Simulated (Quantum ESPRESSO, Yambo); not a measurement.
# PbS (Galena): G0W0 with Yambo, start to end, part 2 of 3

Wanted: ground state, empty states, screening and self-energy for PbS (Galena).

Quantum ESPRESSO 7.5 and Yambo 5.3.0; PBE and many-body steps on it, plane waves. Known limits of the many-body steps: not at the basis limit; model gap, bands may invert with spin-orbit coupling; no spin-orbit coupling; coarse k mesh.

So far. Step 2 (Ground state): The gap is direct, at (0.000, 0.000, -0.500). Step 3 (Bands along the symmetry lines): The gap is 0.368 eV, as in the run before at this level.

The database entry behind the starting cell differs from later determinations by our own check (about 0.1 % short), so it need not match the best structure at ambient conditions.

### Step 4. Empty states on the mesh, 4×4×4 mesh, 231 bands

Level of this step: DFT, PBE, plane waves, norm-conserving pseudopotentials (Quantum ESPRESSO).

The sums over transitions need many empty states on a uniform mesh; this step solves for them.

File pw.in:

```
&control
  calculation = 'nscf'
  prefix = 'x'
  outdir = 'o'
  pseudo_dir = 'pseudo'
/
&system
  ibrav = 0
  nat = 2
  ntyp = 2
  ecutwfc = 76.0
  nbnd = 231
  force_symmorphic = .true.
/
&electrons
  conv_thr = 1e-9
  electron_maxstep = 80
  diago_full_acc = .true.
  diago_thr_init = 5e-6
/
ATOMIC_SPECIES
  Pb 207.2 Pb.upf
  S 32.06 S.upf
CELL_PARAMETERS angstrom
  0.0000000000 2.9657500000 2.9657500000
  2.9657500000 -0.0000000000 2.9657500000
  2.9657500000 2.9657500000 0.0000000000
ATOMIC_POSITIONS crystal
  Pb 0.0000000000 0.0000000000 0.0000000000
  S 0.5000000000 0.5000000000 0.5000000000
K_POINTS automatic
  4 4 4 0 0 0
```

Started as:

```
$ OMP_NUM_THREADS=1 mpirun -n 4 pw.x -nk 4 -in pw.in > pw.out
```

The log of the run:

```text
[banner, memory and clock lines left out]
Program PWSCF v.7.5 starts

     Atomic positions and unit cell read from directory:
     o/x.save/

     Message from routine setup:
     using ibrav=0 with symmetry is DISCOURAGED, use correct ibrav instead

     G-vector sticks info

     bravais-lattice index     =            0
     lattice parameter (alat)  =       7.9259  a.u.
     unit-cell volume          =     352.0710 (a.u.)^3
     number of atoms/cell      =            2
     number of atomic types    =            2
     number of electrons       =        28.00
     number of Kohn-Sham states=          231
     kinetic-energy cutoff     =      76.0000  Ry
     charge density cutoff     =     304.0000  Ry
     Exchange-correlation= PBE
                           (   1   4   3   4   0   0   0)

     celldm(1)=   7.925897  celldm(2)=   0.000000  celldm(3)=   0.000000
     celldm(4)=   0.000000  celldm(5)=   0.000000  celldm(6)=   0.000000

     crystal axes: (cart. coord. in units of alat)
               a(1) = (   0.000000   0.707107   0.707107 )
               a(2) = (   0.707107  -0.000000   0.707107 )
               a(3) = (   0.707107   0.707107   0.000000 )

     reciprocal axes: (cart. coord. in units 2 pi/alat)
               b(1) = ( -0.707107  0.707107  0.707107 )
               b(2) = (  0.707107 -0.707107  0.707107 )
               b(3) = (  0.707107  0.707107 -0.707107 )
     Pseudo is Norm-conserving + core correction, Zval = 22.0
     Generated using ONCVPSP code by D. R. Hamann
     Using radial grid of 1692 points,  7 beta functions with:
     Pseudo is Norm-conserving + core correction, Zval =  6.0
     Generated using ONCVPSP code by D. R. Hamann
     Using radial grid of 1146 points,  6 beta functions with:
     Pb               22.00   207.20000     Pb( 1.00)
     S                 6.00    32.06000     S ( 1.00)

     48 Sym. Ops., with inversion, found

   Cartesian axes

     site n.     atom                  positions (alat units)
         1        Pb     tau(   1) = (   0.0000000   0.0000000   0.0000000  )
         2        S      tau(   2) = (   0.7071068   0.7071068   0.7071068  )

     number of k points=     8
                       cart. coord. in units 2pi/alat
        k(    1) = (   0.0000000   0.0000000   0.0000000), wk =   0.0312500
        k(    2) = (   0.1767767   0.1767767  -0.1767767), wk =   0.2500000
        k(    3) = (  -0.3535534  -0.3535534   0.3535534), wk =   0.1250000
[...]
k(    7) = (  -0.7071068   0.0000000   0.0000000), wk =   0.0937500
        k(    8) = (  -0.7071068   0.3535534   0.0000000), wk =   0.1875000

     Dense  grid:    31283 G-vectors     FFT dimensions: (  45,  45,  45)

     The potential is recalculated from file :
     o/x.save/charge-density

     Starting wfcs are   17 randomized atomic wfcs +  214 random wfcs

     Band Structure Calculation

     End of band structure calculation

          k = 0.0000 0.0000 0.0000 (  3839 PWs)   bands (ev):

  -129.8090 -71.4991 -71.4991 -71.4991  -6.9201  -6.9201  -6.9201  -6.9040
    -6.9040  -3.6873   3.8699   7.7371   7.7371   7.7371  15.1248  15.1248
    15.1248  16.6175  16.6175  16.6175  18.5810  18.9696  18.9696  19.2063
[...]
[... 17 further rows ...]
[...]
149.6548 149.6548 149.6548 150.6552 150.6552 150.6552 151.4541

          k = 0.1768 0.1768-0.1768 (  3927 PWs)   bands (ev):

[...]
[... 17 further rows ...]
[...]
146.8230 147.1478 147.1478 147.2934 147.6418 147.9260 147.9260

          k =-0.3536-0.3536 0.3536 (  3906 PWs)   bands (ev):

[...]
63.0714  63.0714  63.9241  65.5833  66.5053  66.5053  67.3584  67.9806
     [... 17 further rows ...]
   143.8111 144.0425 144.0425 144.6366 144.6366 146.2082 147.1431 147.1431
   147.1519 147.2444 147.2444 147.5931 147.5931 148.0519 148.1362

          k = 0.3536 0.0000 0.0000 (  3928 PWs)   bands (ev):

     [... further k-points ...]

     highest occupied, lowest unoccupied level (ev):     9.9081   10.2763

     XML data file, pseudopotentials, collected wavefunctions
```

Wall time 23 s (4 MPI ranks of Arm Neoverse V1, shared host); peak memory 0.52 GiB; 90 s of CPU time.

This step gave:

```
gap                                                           : 0.3682 eV
k of the valence top                                          : 0, 0, -0.5
k of the conduction bottom                                    : 0, 0, -0.5
least direct gap                                              : 0.3682 eV
k points computed                                             : 8
lowest point of the top converged band, above the valence top : 138.0179 eV
```

On this mesh the gap is 0.368 eV.

### Step 5. Conversion and set-up

This step: Yambo 5.3.0; conversion and set-up on PBE, plane waves, norm-conserving pseudopotentials.

The states are converted to the many-body program's format and the q mesh is built.

Started as:

```
$ (cd o/x.save; p2y > p2y.log; mv SAVE ../..); yambo > setup.log
```

The log of the run:

```text
 Yambo, version 5.3.0

 [02] CORE Variables Setup
 =========================

  [02.01] Unit cells
  ==================

  Cell kind             :  FCC
  Atoms in the cell     :  Pb  S
  number of Pb atoms    :  1
  number of S  atoms    :  1

  List of atomic masses
  Mass of Pb    :  207.2000
  Mass of S     :  32.06000

  List of atomic coordinates    : [cc]
  Pb1       :  0.000000  0.000000  0.000000  order 1
  S1       :  5.604455  5.604455  5.604455  order 2

  Alat factors          :  5.604455  5.604455  5.604455 [a.u.]
  Direct lattice volume :  352.0710 [a.u.]
  Direct lattice vectors:  A[ 1 ]  A[ 2 ]  A[ 3 ]
   A[ 1 ]:  0.000000  1.000000  1.000000  [iru]
   0.000000  5.604455  5.604455  [cc]
   A[ 2 ]:  1.000000 -0.000000  1.000000  [iru]
   5.604455 -0.000000  5.604455  [cc]
   A[ 3 ]:  1.000000  1.000000  0.000000  [iru]
   5.604455  5.604455  0.000000  [cc]

  Recip. lattice volume :  0.704546 [a.u.]
  Recip. lattice vectors:  B[ 1 ]  B[ 2 ]  B[ 3 ]
   B[ 1 ]: -0.500000  0.500000  0.500000  [iku]
  -0.560553  0.560553  0.560553  [cc]
   B[ 2 ]:  0.500000 -0.500000  0.500000  [iku]
   0.560553 -0.560553  0.560553  [cc]
   B[ 3 ]:  0.500000  0.500000 -0.500000  [iku]
   0.560553  0.560553 -0.560553  [cc]

  [02.02] Symmetries
  ==================

  Inversion symmetry    : yes
  Spatial inversion     : yes
  Inversion index       :  25
  K-space Time-reversal : no
  Magnetic symmetries   : no
  Group table correct   : yes
  Symmetries units      :  [cc]

   [S  1]:   1.0000     -0.34069E-16 -0.34069E-16 -0.34069E-16   1.0000      0.34069E-16  0.34069E-16  0.34069E-16   1.0000
   [S  2]:  -1.0000      0.34069E-16 -0.34069E-16  0.34069E-16  -1.0000      0.34069E-16 -0.34069E-16 -0.34069E-16   1.0000
   [S  3]:  -1.0000     -0.34069E-16  0.34069E-16  0.34069E-16   1.0000     -0.34069E-16 -0.34069E-16  0.34069E-16  -1.0000
[...]
[... 36 further rows ...]
   [S 47]: -0.34069E-16   1.0000      0.34069E-16  0.34069E-16 -0.34069E-16  -1.0000       1.0000      0.34069E-16 -0.34069E-16
   [S 48]: -0.34069E-16  -1.0000     -0.34069E-16  0.34069E-16  0.34069E-16   1.0000       1.0000     -0.34069E-16  0.34069E-16

  [02.03] Reciprocal space
  ========================

  nG shells         :   324
  nG charge         :  31283
  nG WFs            :   4861
  nC WFs            :   3972
  G-vecs. in first 32 shells:  [ Number ]
     1    9   15   27   51   59   65   89  113
    137   169   181   229   259   283   307   331   339
    387   411   459   531   537   561   609   645   701
    725   749   821   869   893
  ...
  Shell energy in first 32 shells:  [ mHa ]
    0.00000      471.329      628.439      1256.88      1728.21      1885.32      2513.75      2985.08      3142.19
    3770.63      4241.96      5027.51      5498.84      5655.95      6284.39      6755.72      6912.83      7541.26
[...]
BZ  K-points                                      :   64

  K/Q-points units:
  rlu = crystal or reduced units; cc = cartesian coordinates; iku = interal k-units

  K [1]          [rlu]:  0.000000  0.000000  0.000000
         WF components:   3839
  K [2]          [rlu]:  0.43103E-17  0.43103E-17  0.25000
         WF components:   3927
  K [3]          [rlu]: -0.86205E-17 -0.86205E-17 -0.50000
         WF components:   3906
  K [4]          [rlu]:  0.82859E-17  0.25000      0.25000
         WF components:   3928
  K [5]          [rlu]: -0.99326E-17  0.25000     -0.50000
         WF components:   3940
  [... 2 further k-points ...]
  K [8]          [rlu]:  0.250000 -0.500000 -0.250000
         WF components:   3972

  [02.05] Energies & Occupations
  ==============================

  [X] === General ===
  [X] Electronic Temperature                        :  0.000000  0.000000 [eV K]
  [X] Bosonic    Temperature                        :  0.000000  0.000000 [eV K]
  [X] Finite Temperature mode                       : no
  [X] El. density                                   :  0.53669E+24 [cm-3]
  [X] Fermi Level                                   :  9.908065 [eV]

  [X] === Gaps and Widths ===
  [X] Conduction Band Min                           :  0.368214 [eV]
  [X] Valence Band Max                              :  0.000000 [eV]
  [X] Filled Bands                                  :  14
  [X] Empty Bands                                   :   15  231
  [X] Direct Gap                                    :  0.368214 [eV]
  [X] Direct Gap localized at k                     :  3
  [X] Indirect Gap                                  :  0.368214 [eV]
  [X] Indirect Gap between kpts                     :  3  3
  [X] Last valence band width                       :  3.438853 [eV]
  [X] 1st conduction band width                     :  4.848504 [eV]

  E @ K [1]:  [eV]
  -139.7170  -81.4072  -81.4072  -81.4072  -16.8281  -16.8281  -16.8281  -16.8121
  -16.81207 -13.59532  -6.03815  -2.17100  -2.17100  -2.17100   5.21672   5.21672
   5.216717  6.709459  6.709459  6.709459  8.672974  9.061527  9.061527  9.298259
[...]
occ @ K [1]
[...]
E @ K [2]:  [eV]
[...]
occ @ K [2]
[...]
E @ K [3]:  [eV]
[...]
occ @ K [3]
[...]
E @ K [4]:  [eV]
[...]
occ @ K [4]
[...]
E @ K [5]:  [eV]
[...]
occ @ K [5]
[...]
[... 2 further k-points ...]
  E @ K [8]:  [eV]
[...]
occ @ K [8]
[...]
0.000000  0.000000  0.000000  0.000000  0.000000  0.000000  0.000000  0.000000
   0.000000  0.000000  0.000000  0.000000  0.000000  0.000000  0.000000  0.000000

 [03] Transferred momenta grid and indexing
 ==========================================

 IBZ Q-points                                      :   8
 BZ  Q-points                                      :   64

 K/Q-points units:
 rlu = crystal or reduced units; cc = cartesian coordinates; iku = interal k-units

 Q [1]          [rlu]:  0.000000  0.000000  0.000000
 Q [2]          [rlu]:  0.43103E-17  0.43103E-17  0.25000
 Q [3]          [rlu]: -0.86205E-17 -0.86205E-17 -0.50000
[...]
Q [7]          [rlu]: -0.16572E-16 -0.50000     -0.50000
 Q [8]          [rlu]:  0.250000 -0.500000 -0.250000

  [03.01] X indexes
  =================

   [03.01.01] Sigma indexes
   ========================

 [06] Game Over & Game summary
```

(Part 2 of 3 ends here.)

[Paths, hosts, dates, memory and timing lines, banners, echoed tables and standing remarks are left out of the program output.]

[Logs are printed without paths, hosts, clocks, repeated set-up lines and the standing remarks that a program may print on its own settings, such as how far it seeks lower states.]

[Runs of the session that timed out or met a known fault of the program may be left out.]

[Hosts, paths, dates, database ids (printed as entryN), source tags and the programs' standing remarks are cut or masked in the printed files.]
